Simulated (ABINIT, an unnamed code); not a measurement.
# A GW run on MgTe (F-43m) in ABINIT, with inputs changed

Aim: change inputs of a GW run on MgTe (F-43m) and see what moves.

Calculated with ABINIT 10.8.3; LDA and many-body steps on it, plane waves.

## Step 1: The starting structure

It takes space group F-43m (No. 216, cubic). Conventional cell: a = 6.464 Å, b = 6.464 Å, c = 6.464 Å, α = 90.00°, β = 90.00°, γ = 90.00°. Nearest to Mg lie 4 Te at 2.80 Å. Nearest to Te lie 4 Mg at 2.80 Å. Farther neighbours and most contacts between anions are not listed.

The cell and positions are those that the Materials Project relaxed with its own functionals (PBE, PBE+U or r2SCAN), kept fixed. Spin-orbit coupling is left out unless a step names it.

## Step 2: Screening, 4×4×4 mesh, 57 bands, screening to 114.3 eV

This step: ABINIT 10.8.3; RPA screening on LDA, plane waves, norm-conserving pseudopotentials.

The RPA dielectric matrix is built and inverted for each q.

Input file run.abi:

```
acell 3*1.0 Angstrom
rprim 
  -0.000000000000 3.231998823900 3.231998823900
  3.231998823900 -0.000000000000 3.231998823900
  3.231998823900 3.231998823900 -0.000000000000
ntypat 2
znucl 12 52
natom 2
typat 1 2
xred 
  0.000000000000 0.000000000000 0.000000000000
  0.750000000000 0.750000000000 0.750000000000
pp_dirpath "pseudos"
pseudos "Mg.upf, Te.upf"
ecut 38
ngkpt 4 4 4
nshiftk 1
shiftk 0 0 0
kptopt 1
chksymbreak 0
istwfk *1
occopt 1
irdwfk 1
optdriver 3
nband 57
ecuteps 4.2
inclvkb 2
awtr 1
symchi 1
indata_prefix "in"
outdata_prefix "out"
tmpdata_prefix "tmp"
```

Command:

```console
OMP_NUM_THREADS=1 mpirun -n 4 abinit run.abi > log
```

The program printed:

```text
.Version 10.8.3 of ABINIT. v10.8.2 released Aug 2026.

 Symmetries : space group F-4 3 m (#216); Bravais cF (face-center cubic)
[... echo of the input left out ...]
== DATASET  1 ==================================================================
-   mpi_nproc: 4, omp_nthreads: 1 (-1 if OMP is not activated)

--- !DatasetInfo
iteration_state: {dtset: 1, }
dimensions: {natom: 2, nkpt: 8, mband: 57, nsppol: 1, nspinor: 1, nspden: 1, mpw: 5120, }
cutoff_energies: {ecut:  38.0, pawecutdg:  -1.0, }
electrons: {nelect:   2.60000000E+01, charge:   0.00000000E+00, occopt:   1.00000000E+00, tsmear:   1.00000000E-02, }

 SCREENING: Calculation of the susceptibility and dielectric matrices

 Based on a program developped by R.W. Godby, V. Olevano, G. Onida, and L. Reining.
 Incorporated in ABINIT by V. Olevano, G.-M. Rignanese, and M. Torrent.
.Using double precision arithmetic ; gwpc =  8

[... cell and pseudopotentials left out ...]
--------------------------------------------------------------------------------

 ==== K-mesh for the wavefunctions ====
 Number of points in the irreducible wedge :     8
[... list of points left out ...]
 Together with 24 symmetry operations and time-reversal symmetry
 yields    64 points in the full Brillouin Zone.

 ==== Q-mesh for the screening function ====
 Number of points in the irreducible wedge :     8
[... list of points left out ...]
 Together with 24 symmetry operations and time-reversal symmetry
 yields    64 points in the full Brillouin Zone.

 setmesh: FFT mesh size selected  =    32x   32x   32
          total number of points  =        32768

 vcoul_init : cutoff-mode = AUXILIARY_FUNCTION
 q-points for optical limit:   1
     1)      0.000010    0.000020    0.000030

- screening: taking advantage of time-reversal symmetry
- Maximum band index for partially occupied states nbvw = 13
- Remaining bands to be divided among processors   nbcw = 44
- Number of bands treated by each node ~11

 Number of electrons calculated from density =   26.0000; Expected =   26.0000
 average of density, n =  0.057060
 r_s =    1.6114
 omega_plasma =   23.0421 [eV]

 calculating chi0 at frequencies [eV] :
  1    0.000000E+00    0.000000E+00
  2    0.000000E+00    2.304211E+01

--------------------------------------------------------------------------------
  q-point number  1        q = ( 0.000000, 0.000000, 0.000000) [r.l.u.]
--------------------------------------------------------------------------------
[... chi0 elements left out ...]
 For q-point:  0.000010 0.000020 0.000030
  dielectric constant =   6.7025
  dielectric constant without local fields =   7.8435

  Average fulfillment of the sum rule on Im[epsilon] for q-point    1 :     41.02  [%]
[... wings left out ...]
  q-point number  2        q = ( 0.250000, 0.000000, 0.000000) [r.l.u.]
--------------------------------------------------------------------------------
[... chi0 elements left out ...]
  Average fulfillment of the sum rule on Im[epsilon] for q-point    2 :     52.79  [%]

 [... 6 further q-points ...]
```

Run time: 14 s. Hardware: 4 MPI ranks of Intel Xeon Platinum 8559C (Emerald Rapids), shared host; peak memory 0.84 GiB.

Numbers from this step:

- ε∞ with local fields, on this mesh, along the program's q direction: 6.702
- the same without local fields: 7.843
- plasma frequency: 23.04 eV
- plane waves in the screening matrix: 169

Local fields lower ε∞ by 15 %.

## Step 3: Base

The self-energy is evaluated for the states that the input lists, and the levels follow from it, in one-shot runs by the linearised quasiparticle equation.

This step: G0W0 on LDA, plane waves, norm-conserving pseudopotentials.

Changes to run.abi since step 2:

```diff
@@ -23,8 +23,15 @@
 irdwfk 1
-optdriver 3
+optdriver 4
 nband 57
+gwcalctyp 0
+ecutsigx 38
+symsigma 1
+nkptgw 1
+kptgw 
+  0.0000000000 0.0000000000 0.0000000000
+bdgw 
+  11 17
 ecuteps 4.2
-inclvkb 2
-awtr 1
-symchi 1
+irdscr 1
+ppmodel 1
 indata_prefix "in"
```

The program printed:

```text
.Version 10.8.3 of ABINIT. v10.8.2 released Aug 2026.

 Symmetries : space group F-4 3 m (#216); Bravais cF (face-center cubic)
[... echo of the input left out ...]
== DATASET  1 ==================================================================
-   mpi_nproc: 4, omp_nthreads: 1 (-1 if OMP is not activated)

--- !DatasetInfo
iteration_state: {dtset: 1, }
dimensions: {natom: 2, nkpt: 8, mband: 57, nsppol: 1, nspinor: 1, nspden: 1, mpw: 5120, }
cutoff_energies: {ecut:  38.0, pawecutdg:  -1.0, }
electrons: {nelect:   2.60000000E+01, charge:   0.00000000E+00, occopt:   1.00000000E+00, tsmear:   1.00000000E-02, }

 SIGMA: Calculation of the GW corrections

 Based on a program developped by R.W. Godby, V. Olevano, G. Onida, and L. Reining.
 Incorporated in ABINIT by V. Olevano, G.-M. Rignanese, and M. Torrent.
.Using double precision arithmetic ; gwpc =  8

[... cell and pseudopotentials left out ...]
--------------------------------------------------------------------------------

 ==== K-mesh for the wavefunctions ====
 Number of points in the irreducible wedge :     8
[... list of points left out ...]
 Together with 24 symmetry operations and time-reversal symmetry
 yields    64 points in the full Brillouin Zone.

 ==== Q-mesh for screening function ====
 Number of points in the irreducible wedge :     8
[... list of points left out ...]
 Together with 24 symmetry operations and time-reversal symmetry
 yields    64 points in the full Brillouin Zone.

 vcoul_init : cutoff-mode = AUXILIARY_FUNCTION
 q-points for optical limit:   1
     1)      0.000010    0.000020    0.000030
 setmesh: FFT mesh size selected  =    48x   48x   48
          total number of points  =       110592

 Number of electrons calculated from density =   26.0000; Expected =   26.0000
 average of density, n =  0.057060
 r_s =    1.6114
 omega_plasma =   23.0421 [eV]

 === KS Band Gaps ===
  >>>> For spin  1
   Minimum direct gap =   2.1769 [eV], located at k-point      :   0.0000  0.0000  0.0000
   Fundamental gap    =   2.1769 [eV], Top of valence bands at :   0.0000  0.0000  0.0000
                                       Bottom of conduction at :   0.0000  0.0000  0.0000
 SIGMA fundamental parameters:
 PLASMON POLE MODEL  1
 number of plane-waves for SigmaX                 5029
 number of plane-waves for SigmaC and W            169
 number of plane-waves for wavefunctions          5029
 number of bands                                    57
 number of independent spin polarizations            1
 number of spinorial components                      1
 number of k-points in IBZ                           8
 number of q-points in IBZ                           8
 number of symmetry operations                      24
 number of k-points in BZ                           64
 number of q-points in BZ                           64
 number of frequencies for dSigma/dE                 9
 frequency step for dSigma/dE [eV]                0.25
 number of omega for Sigma on real axis              0
 max omega for Sigma on real axis  [eV]           0.00
 zcut for avoiding poles [eV]                     0.10

 EPSILON^-1 parameters (SCR file):
 dimension of the eps^-1 matrix on file            169
 dimension of the eps^-1 matrix used               169
 number of plane-waves for wavefunctions          5029
 number of bands                                    57
 number of q-points in IBZ                           8
 number of frequencies                               2
 number of real frequencies                          1
 number of imag frequencies                          1

 matrix elements of self-energy operator (all in [eV])

 Perturbative Calculation

--- !SelfEnergy_ee
iteration_state: {dtset: 1, }
kpoint     : [   0.000,    0.000,    0.000, ]
spin       : 1
KS_gap     :    2.177
QP_gap     :    3.742
Delta_QP_KS:    1.565
data: !SigmaeeData |
     Band     E0 <VxcDFT>   SigX SigC(E0)      Z dSigC/dE  Sig(E)    E-E0       E
       11   1.467 -12.024 -14.958   1.832   0.786  -0.272 -12.891  -0.866   0.601
       12   1.467 -12.024 -14.958   1.832   0.786  -0.272 -12.891  -0.866   0.601
       13   1.467 -12.024 -14.958   1.832   0.786  -0.272 -12.891  -0.866   0.601
       14   3.644  -9.878  -5.995  -3.019   0.808  -0.237  -9.180   0.699   4.343
       15   6.878  -9.214  -4.419  -3.624   0.796  -0.257  -8.283   0.931   7.809
       16   6.878  -9.214  -4.419  -3.624   0.796  -0.257  -8.283   0.931   7.809
       17   6.878  -9.214  -4.419  -3.624   0.796  -0.257  -8.283   0.931   7.809

== END DATASET(S) ==============================================================
================================================================================

 -outvars: echo values of variables after computation  --------
           etotal      0.0000000000E+00
            nband          57
             nkpt           8
          spgroup         216
 [... the other variables as echoed above ...]

 Calculation completed.
```

The job ended after 3.7 s (4 MPI ranks; peak memory 0.66 GiB).

Numbers from this step:

```
G0W0 gap on the points computed              : 3.742 eV
starting gap on the mesh                     : 2.177 eV
k of the valence top                         : 0, 0, 0
k of the conduction bottom                   : 0, 0, 0
Z at the valence top                         : 0.786
Z at the conduction bottom                   : 0.808
least direct G0W0 gap on the computed points : 3.742 eV
```

The gap on the mesh goes from 2.18 eV to 3.74 eV, a correction of +1.56 eV.

## Step 4: Exchange cutoff

Changes to run.abi since step 3:

```diff
@@ -26,3 +26,3 @@
 gwcalctyp 0
-ecutsigx 38
+ecutsigx 76
 symsigma 1
```

The program printed:

```text
.Version 10.8.3 of ABINIT. v10.8.2 released Aug 2026.

 Symmetries : space group F-4 3 m (#216); Bravais cF (face-center cubic)
[... echo of the input left out ...]
== DATASET  1 ==================================================================
-   mpi_nproc: 4, omp_nthreads: 1 (-1 if OMP is not activated)

--- !DatasetInfo
iteration_state: {dtset: 1, }
dimensions: {natom: 2, nkpt: 8, mband: 57, nsppol: 1, nspinor: 1, nspden: 1, mpw: 5120, }
cutoff_energies: {ecut:  38.0, pawecutdg:  -1.0, }
electrons: {nelect:   2.60000000E+01, charge:   0.00000000E+00, occopt:   1.00000000E+00, tsmear:   1.00000000E-02, }

 SIGMA: Calculation of the GW corrections

 Based on a program developped by R.W. Godby, V. Olevano, G. Onida, and L. Reining.
 Incorporated in ABINIT by V. Olevano, G.-M. Rignanese, and M. Torrent.
.Using double precision arithmetic ; gwpc =  8

[... cell and pseudopotentials left out ...]
--------------------------------------------------------------------------------

 ==== K-mesh for the wavefunctions ====
 Number of points in the irreducible wedge :     8
[... list of points left out ...]
 Together with 24 symmetry operations and time-reversal symmetry
 yields    64 points in the full Brillouin Zone.

 ==== Q-mesh for screening function ====
 Number of points in the irreducible wedge :     8
[... list of points left out ...]
 Together with 24 symmetry operations and time-reversal symmetry
 yields    64 points in the full Brillouin Zone.

 vcoul_init : cutoff-mode = AUXILIARY_FUNCTION
 q-points for optical limit:   1
     1)      0.000010    0.000020    0.000030
 setmesh: FFT mesh size selected  =    60x   60x   60
          total number of points  =       216000

 Number of electrons calculated from density =   26.0000; Expected =   26.0000
[...]
number of q-points in BZ                           64
 number of frequencies for dSigma/dE                 9
 frequency step for dSigma/dE [eV]                0.25
 number of omega for Sigma on real axis              0
 max omega for Sigma on real axis  [eV]           0.00
 zcut for avoiding poles [eV]                     0.10

 EPSILON^-1 parameters (SCR file):
 dimension of the eps^-1 matrix on file            169
 dimension of the eps^-1 matrix used               169
 number of plane-waves for wavefunctions          5029
 number of bands                                    57
 number of q-points in IBZ                           8
 number of frequencies                               2
 number of real frequencies                          1
 number of imag frequencies                          1

 matrix elements of self-energy operator (all in [eV])

 Perturbative Calculation

--- !SelfEnergy_ee
iteration_state: {dtset: 1, }
kpoint     : [   0.000,    0.000,    0.000, ]
spin       : 1
KS_gap     :    2.177
QP_gap     :    3.742
Delta_QP_KS:    1.565
data: !SigmaeeData |
     Band     E0 <VxcDFT>   SigX SigC(E0)      Z dSigC/dE  Sig(E)    E-E0       E
       11   1.467 -12.024 -14.958   1.832   0.786  -0.272 -12.891  -0.867   0.600
       12   1.467 -12.024 -14.958   1.832   0.786  -0.272 -12.891  -0.867   0.601
       13   1.467 -12.024 -14.958   1.832   0.786  -0.272 -12.891  -0.867   0.601
       14   3.644  -9.878  -5.995  -3.019   0.808  -0.237  -9.180   0.698   4.342
       15   6.878  -9.214  -4.427  -3.624   0.796  -0.257  -8.289   0.925   7.803
       16   6.878  -9.214  -4.427  -3.624   0.796  -0.257  -8.289   0.925   7.803
       17   6.878  -9.214  -4.427  -3.624   0.796  -0.257  -8.289   0.925   7.803

== END DATASET(S) ==============================================================
================================================================================

 -outvars: echo values of variables after computation  --------
           etotal      0.0000000000E+00
            nband          57
             nkpt           8
          spgroup         216
 [... the other variables as echoed above ...]

 Calculation completed.
```

The job ended after 4.5 s (4 MPI ranks; peak memory 1.3 GiB).

Numbers from this step:

```yaml
g0w0_gap_on_the_points_computed: 3.741 eV
starting_gap_on_the_mesh: 2.177 eV
k_of_the_valence_top: 0, 0, 0
k_of_the_conduction_bottom: 0, 0, 0
z_at_the_valence_top: 0.786
z_at_the_conduction_bottom: 0.808
least_direct_g0w0_gap_on_the_computed_points: 3.741 eV
```

## Step 5: Point off the mesh

Changes to run.abi since step 4:

```diff
@@ -26,3 +26,3 @@
 gwcalctyp 0
-ecutsigx 76
+ecutsigx 38
 symsigma 1
@@ -30,5 +30,5 @@
 kptgw 
-  0.0000000000 0.0000000000 0.0000000000
+  0.137 0.291 0
 bdgw 
-  11 17
+  13 14
 ecuteps 4.2
```

The program printed:

```text
.Version 10.8.3 of ABINIT. v10.8.2 released Aug 2026.

 Symmetries : space group F-4 3 m (#216); Bravais cF (face-center cubic)
================================================================================
 Values of the parameters that define the memory need of the present run
     intxc =       0    ionmov =       0      iscf =       7    lmnmax =       6
     lnmax =       6     mgfft =      48  mpssoang =       3    mqgrid =    3001
     natom =       2  nloc_mem =       1    nspden =       1   nspinor =       1
    nsppol =       1      nsym =      24    n1xccc =    2501    ntypat =       2
    occopt =       1   xclevel =       1
-    mband =          57        mffmem =           1         mkmem =           2
       mpw =        5120          nfft =      110592          nkpt =           8
================================================================================
  Rough estimation (10% accuracy) of disk space for files :
================================================================================

--------------------------------------------------------------------------------
------------- Echo of variables that govern the present computation ------------
--------------------------------------------------------------------------------
 -outvars: echo values of preprocessed input variables --------
            acell      1.8897261259E+00  1.8897261259E+00  1.8897261259E+00 Bohr

             bdgw          13      14
      chksymbreak           0
             ecut      3.80000000E+01 Hartree
          ecuteps      4.20000000E+00 Hartree
         ecutsigx      3.80000000E+01 Hartree
          ecutwfn      3.80000000E+01 Hartree
-          fftalg         312
           irdscr           1
           irdwfk           1

              ixc       -1012
[...]
- Mg Generated using ONCVPSP code by D. R. Hamann
- 12.00000  10.00000  180309                  znucl, zion, pspdat
12 -1012 1 -1 1510                            pspcod,pspxc,lmax,lloc,mmax
     nproj     2     2     0
  pspatm : epsatm=    9.23542517
         --- l  ekb(1:nproj) -->
[...]
pspatm: atomic psp has been read  and splines computed

- Te Generated using ONCVPSP code by D. R. Hamann
- 52.00000  16.00000  180309                  znucl, zion, pspdat
12 -1012 2 -1 1278                            pspcod,pspxc,lmax,lloc,mmax
     nproj     2     2     2
  pspatm : epsatm=   36.15519577
         --- l  ekb(1:nproj) -->
[...]
1    5.754725    1.077586
             2   -5.964186   -1.845108
 pspatm: atomic psp has been read  and splines computed

   1.18015614E+03                                ecore*ucvol(ha*bohr**3)
--------------------------------------------------------------------------------

 ==== K-mesh for the wavefunctions ====
 Number of points in the irreducible wedge :     8
 Reduced coordinates and weights :

     1)     0.00000000E+00  0.00000000E+00  0.00000000E+00       0.01563
     2)     2.50000000E-01  0.00000000E+00  0.00000000E+00       0.12500
     3)     5.00000000E-01  0.00000000E+00  0.00000000E+00       0.06250
[...]
7)     5.00000000E-01  5.00000000E-01  0.00000000E+00       0.04688
     8)    -2.50000000E-01  5.00000000E-01  2.50000000E-01       0.09375

 Together with 24 symmetry operations and time-reversal symmetry
 yields    64 points in the full Brillouin Zone.

--- !ERROR
message: |
    k-point [ 1.3700E-01,  2.9100E-01,  0.0000E+00]  not in the list of k points treated in the preparatory SCF run.
     Change kptgw, or shiftk of previous run.

--- !ERROR
message: |
    k-point [ 1.3700E-01,  2.9100E-01,  0.0000E+00]  not in the list of k points treated in the preparatory SCF run.
     Change kptgw, or shiftk of previous run.

--- from the log ---
k-point [ 1.3700E-01,  2.9100E-01,  0.0000E+00]  not in the list of k points treated in the preparatory SCF run.
     Change kptgw, or shiftk of previous run.
```

Run time: 1.7 s. Hardware: 4 MPI ranks; peak memory 0.06 GiB.

The run stopped with an error after 1.7 s.

The program's words: k-point [ 1.3700E-01,  2.9100E-01,  0.0000E+00]  not in the list of k points treated in the preparatory SCF run. Change kptgw, or shiftk of previous run.

The fault put into this input: point off the mesh.

## Step 6: Side by side

Times are wall times on 4 MPI ranks of Intel Xeon Platinum 8559C (Emerald Rapids), shared host, good to a factor of about two. A run's time includes the screening step that it read.

```tsv
run	mesh	bands	screening cutoff (eV)	DFT gap (eV)	gap on the mesh (eV)	direct (eV)	ε∞ used	time
base	4×4×4	57	114.3	2.177	3.742	3.742	6.70	17 s
exchange cutoff	4×4×4	57	114.3	2.177	3.741	3.741	6.70	18 s
```

## Step 7: Summary of results

| Property | Result |
| --- | --- |
| base | 3.742 eV |
| exchange cutoff | 3.741 eV |
| known limits | not at the basis limit; exchange with frozen shells missing; no spin-orbit coupling |

Exchange cutoff: −0.001 eV against base (keys changed: ecutsigx). Bands and cutoff are finite, so the gap is not at the basis limit. The miss can reach some tenths of an eV and take either sign; the mesh is an error of its own. In the G0W0 runs levels were corrected at 1 k point alone, so a gap called «on the mesh» is the least over those, and an edge elsewhere would be missed. The norm-conserving file of at least one element keeps a d shell over frozen s and p shells of the same row. Exchange with those shells is missing from the self-energy, an error of 0.3 to 0.9 eV in cases checked, whose sign depends on which edge lies on those atoms. The many-body steps are scalar-relativistic: spin-orbit coupling is not in them.

[Paths, hosts, dates, memory and timing lines, banners, echoed tables and standing remarks are left out of the program output.]

[Logs are printed without paths, hosts, clocks, repeated set-up lines and the standing remarks that a program may print on its own settings, such as how far it seeks lower states.]

[Runs of the session that timed out or met a known fault of the program may be left out.]

[Hosts, paths, dates, database ids (printed as entryN), source tags and the programs' standing remarks are cut or masked in the printed files.]

[G0W0 gaps are taken among the corrected bands and points alone; a level outside them can change the order at an edge.]

[Where the unnamed code stands beside ABINIT at settings called matched, ABINIT's density can come from a denser mesh and the files from another edition; pairs whose starting gaps differed by over 0.03 eV were left out, so agreement reads better than it is.]
